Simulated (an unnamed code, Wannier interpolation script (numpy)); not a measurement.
## Ag: cost and accuracy of the Hall conductivities

Cheaper and tighter settings are run for Ag. Which results move, and what do they cost?

Main program and level: unnamed code; PBEsol, plane waves, spinors with spin–orbit coupling; Wannier interpolation.

Report form: the programs' logs are mostly left out.

## (1) The structure

The structure is cubic, space group Fm-3m (No. 225). The conventional cell has a = 4.085 Å, b = 4.085 Å, c = 4.085 Å, α = 90.00°, β = 90.00°, γ = 90.00°. Ag has 12 Ag at 2.89 Å nearest.

The cell is taken from the Crystallography Open Database. 

## (2) The state with spin–orbit coupling, the unnamed code

Without spin–orbit coupling the spin Hall conductivity of a non-magnetic crystal vanishes, so the run uses two-component states. It also sets the energy scale for the windows of the Wannier step. A path through the zone is solved too, as a test for the model.

input.yaml

```yaml
crystal:
  lattice:
    - [0.0, 2.04275, 2.04275]
    - [2.04275, 0.0, 2.04275]
    - [2.04275, 2.04275, 0.0]
  atoms:
    - { symbol: Ag, position: [0.0, 0.0, 0.0] }
kpoints:
  mp_grid: { grid: [7, 7, 7] }
  band_path:
    path:
      - [0.0, 0.0, 0.0]
      - [0.5, 0.0, 0.5]
      - [0.625, 0.25, 0.625]
      - [0.375, 0.375, 0.75]
      - [0.0, 0.0, 0.0]
      - [0.5, 0.5, 0.5]
    npoints: 15
scf:
  occupations: { method: fermi_dirac, width: 0.05 }
  n_extra_bands: 9
  max_iter: 120
hamiltonian:
  xc: pbesol
magnetization:
  noncollinear: true
  spin_orbit: true
output:
  write_bands: true
  eigenvalues: true
checkpoint:
  write: ck
```

Launch:

```sh
$ dft run input.yaml --threads 2 --pin off --max-ram 5120MiB --backend cpu --events-out ev --progress --plain --runs-dir out
```

Wall time 2.8 s (2 threads of Arm Neoverse V1, shared host); peak memory 0.32 GiB.

Read from the output:

```
Fermi energy : 17.50 eV
```

The run, held to time reversal, converged; its Fermi energy lies at 17.50 eV on this program's zero.

## (3) Wannier functions

Hall sums need up to millions of k-points, far too many to solve directly. Wannier functions carry the Hamiltonian from a coarse mesh to any point. States in the frozen window are kept exactly on the mesh, and the wide outer window gives the s and p orbitals states to project on.

Trial orbitals: Ag 5s, Ag 5p and Ag 4d (18 spinor functions). The windows are counted from the Fermi energy of the run before: outer to 37.6 eV above it, frozen to 2.0 eV.

input.yaml, the sections that differ from step 2:

```yaml
kpoints:
  mp_grid: { grid: [7, 7, 7] }
checkpoint:
  read: ck
output:
  wannier:
    kmesh: [5, 5, 5]
    projections:
      - { species: Ag, l: s, shell: 5 }
      - { species: Ag, l: p, shell: 5 }
      - { species: Ag, l: d, shell: 4 }
    seedname: w
    disentanglement: { window: [9.18, 55.06], frozen_window: [9.18, 19.5] }
# crystal, scf, hamiltonian, magnetization: as in step 2
```

Wall time 6.2 s (2 threads); peak memory 0.43 GiB; 11 s of CPU time.

The run wrote the overlaps, projections and energies for the next step.

## (4) Sums over the zone

Now the model is summed over the zone. Several meshes show the convergence; the finer ones use the symmetry of the state to skip equivalent points.

A script picks the subspace from the projections, lowers the spread by a short descent, and takes spin and orbital operators from the orthonormalised projections. Pairs of states closer than 0.02 eV are damped in the spin and orbital sums (the key broadening serves the optics alone). Meshes are rounded to multiples of the Wannier mesh, and the results are averaged over the point group, which imposes its zeros and equalities. The tops of the windows are set anew from the energies on the Wannier mesh. 

berry.in

```
seed = w
model = projections
fermi_energy = 17.50425
temperature = 300
threads = 2
electrons = 11
meshes = 35 35 35  70 70 70  105 105 105
reduce_mesh = true
outer_window = 9.18 51.53
frozen_window = 9.18 19.50
subspace_iterations = 15
spread_steps = 150
start = atomic
broadening = 0.1
bands_file = bands.tsv
path = 0 0 0  0.5 0 0.5  0.625 0.25 0.625  0.375 0.375 0.75  0 0 0  0.5 0.5 0.5
check_window = 1.5
```

Launch:

```sh
$ python berry.py berry.in
```

The job ended after 32 s (2 threads; peak memory 0.22 GiB; 60 s of CPU time).

The model misses the run's bands near the Fermi energy by more than 50 meV r.m.s. or 400 meV, so its sums are not taken as properties.

Read from the output:

```
least singular value of the projections            : 0.08927
miss along the path near the Fermi energy, r.m.s.  : 0.1512 eV
miss along the path near the Fermi energy, largest : 0.4367 eV
```

## (5) The state with spin–orbit coupling, the unnamed code

The chain is run anew with the self-consistent mesh, the Wannier mesh and the top of the frozen window raised together, so their effects aren't told apart.

input.yaml, the sections that differ from step 3:

```yaml
kpoints:
  mp_grid: { grid: [9, 9, 9] }
  band_path:
    path:
      - [0.0, 0.0, 0.0]
      - [0.5, 0.0, 0.5]
      - [0.625, 0.25, 0.625]
      - [0.375, 0.375, 0.75]
      - [0.0, 0.0, 0.0]
      - [0.5, 0.5, 0.5]
    npoints: 15
output:
  write_bands: true
  eigenvalues: true
checkpoint:
  write: ck
# crystal, scf, hamiltonian, magnetization: as in step 3
```

Launch:

```sh
$ dft run input.yaml --threads 2 --pin off --max-ram 5120MiB --backend cpu --events-out ev --progress --plain --runs-dir out
```

It took 3.3 s on 2 threads; peak memory 0.33 GiB; 6.1 s of CPU time.

This step gave:

```
Fermi energy : 17.44 eV
```

The run, held to time reversal, converged; its Fermi energy lies at 17.44 eV on this program's zero.

Against the run before, the free energy moves by 32 meV an atom.

## (6) Overlaps and projections

The Wannier step is made anew for this run.

Trial orbitals: Ag 5s, Ag 5p and Ag 4d (18 spinor functions). The windows are counted from the Fermi energy of the run before: outer to 37.6 eV above it, frozen to 3.0 eV.

input.yaml, the sections that differ from step 5:

```yaml
kpoints:
  mp_grid: { grid: [9, 9, 9] }
checkpoint:
  read: ck
output:
  wannier:
    kmesh: [6, 6, 6]
    projections:
      - { species: Ag, l: s, shell: 5 }
      - { species: Ag, l: p, shell: 5 }
      - { species: Ag, l: d, shell: 4 }
    seedname: w
    disentanglement: { window: [9.18, 55.0], frozen_window: [9.18, 20.44] }
# crystal, scf, hamiltonian, magnetization: as in step 5
```

It took 9.8 s on 2 threads; peak memory 0.57 GiB; 17 s of CPU time.

The run wrote the overlaps, projections and energies for the next step.

## (7) Interpolation on dense meshes

The script again builds its own model from the overlaps and sums it.

berry.in

```
seed = w
model = projections
fermi_energy = 17.44141
temperature = 300
threads = 2
electrons = 11
meshes = 36 36 36  72 72 72  108 108 108
reduce_mesh = true
outer_window = 9.18 51.52
frozen_window = 9.18 20.44
subspace_iterations = 15
spread_steps = 150
start = atomic
broadening = 0.2
bands_file = bands.tsv
path = 0 0 0  0.5 0 0.5  0.625 0.25 0.625  0.375 0.375 0.75  0 0 0  0.5 0.5 0.5
check_window = 1.5
```

Launch:

```sh
$ python berry.py berry.in
```

Wall time 39 s (2 threads); peak memory 0.33 GiB.

The model's Fermi energy had to move by over 0.25 eV to hold the electrons, so its sums are not taken as properties.

Numbers from this step:

```yaml
least_singular_value_of_the_projections: 0.08880
miss_along_the_path_near_the_fermi_energy_r_m_s: 0.03548 eV
miss_along_the_path_near_the_fermi_energy_largest: 0.08265 eV
```

## (8) The state with spin–orbit coupling, the unnamed code

input.yaml, the sections that differ from step 6:

```yaml
kpoints:
  mp_grid: { grid: [11, 11, 11] }
  band_path:
    path:
      - [0.0, 0.0, 0.0]
      - [0.5, 0.0, 0.5]
      - [0.625, 0.25, 0.625]
      - [0.375, 0.375, 0.75]
      - [0.0, 0.0, 0.0]
      - [0.5, 0.5, 0.5]
    npoints: 15
output:
  write_bands: true
  eigenvalues: true
checkpoint:
  write: ck
# crystal, scf, hamiltonian, magnetization: as in step 6
```

Launch:

```sh
$ dft run input.yaml --threads 2 --pin off --max-ram 5120MiB --backend cpu --events-out ev --progress --plain --runs-dir out
```

Wall time 3.9 s (2 threads); peak memory 0.33 GiB; 7.3 s of CPU time.

Numbers from this step:

```
Fermi energy : 17.38 eV
```

The run, held to time reversal, converged; its Fermi energy lies at 17.38 eV on this program's zero.

Against the run before, the free energy moves by 15 meV an atom.

## (9) Overlaps and projections

Trial orbitals: Ag 5s, Ag 5p and Ag 4d (18 spinor functions). The windows are counted from the Fermi energy of the run before: outer to 37.6 eV above it, frozen to 4.0 eV.

input.yaml, the sections that differ from step 8:

```yaml
kpoints:
  mp_grid: { grid: [11, 11, 11] }
checkpoint:
  read: ck
output:
  wannier:
    kmesh: [7, 7, 7]
    projections:
      - { species: Ag, l: s, shell: 5 }
      - { species: Ag, l: p, shell: 5 }
      - { species: Ag, l: d, shell: 4 }
    seedname: w
    disentanglement: { window: [9.18, 54.93], frozen_window: [9.18, 21.38] }
# crystal, scf, hamiltonian, magnetization: as in step 8
```

Elapsed: 14 s, on 2 threads; peak memory 0.76 GiB; 23 s of CPU time.

The run wrote the overlaps, projections and energies for the next step.

## (10) Berry-phase sums

berry.in

```
seed = w
model = projections
fermi_energy = 17.37595
temperature = 300
threads = 2
electrons = 11
meshes = 35 35 35  70 70 70  105 105 105
reduce_mesh = true
outer_window = 9.18 51.52
frozen_window = 9.18 21.38
subspace_iterations = 15
spread_steps = 150
start = atomic
l_leaves_out = 2  # p shells of the metals
broadening = 0.05
bands_file = bands.tsv
path = 0 0 0  0.5 0 0.5  0.625 0.25 0.625  0.375 0.375 0.75  0 0 0  0.5 0.5 0.5
check_window = 1.5
```

Launch:

```sh
$ python berry.py berry.in
```

It took 37 s on 2 threads; peak memory 0.49 GiB.

The model misses the run's bands near the Fermi energy by more than 50 meV r.m.s. or 400 meV, so its sums are not taken as properties.

Read from the output:

| Item | Value |
| --- | --- |
| least singular value of the projections | 0.08143 |
| miss along the path near the Fermi energy, r.m.s. | 0.06722 eV |
| miss along the path near the Fermi energy, largest | 0.1404 eV |

## (11) Results

* comparison: none obtained

What this shows: Fewer than two runs gave values that stand (420 eV, SCF 7×7×7, Wannier 5×5×5: the model missed its limits, 420 eV, SCF 9×9×9, Wannier 6×6×6: the model's Fermi energy moved too far and 420 eV, SCF 11×11×11, Wannier 7×7×7: the model missed its limits), so the series gives no comparison.

[Logs and program files are shortened in this print: banners, set-up blocks, solver, clock and traceback lines can be left out without a mark of their own.]

[Logs are printed without paths, hosts, clocks, repeated set-up lines and the standing remarks that a program may print on its own settings, such as how far it seeks lower states.]

[Hosts, paths, dates, database ids (printed as entryN), source tags and the programs' standing remarks are cut or masked in the printed files.]

[Where a cell is said to come from a database of computed structures, the database is the Materials Project.]

[Lattice constants of own cells that a recipe calls measured were typed without a cited source.]
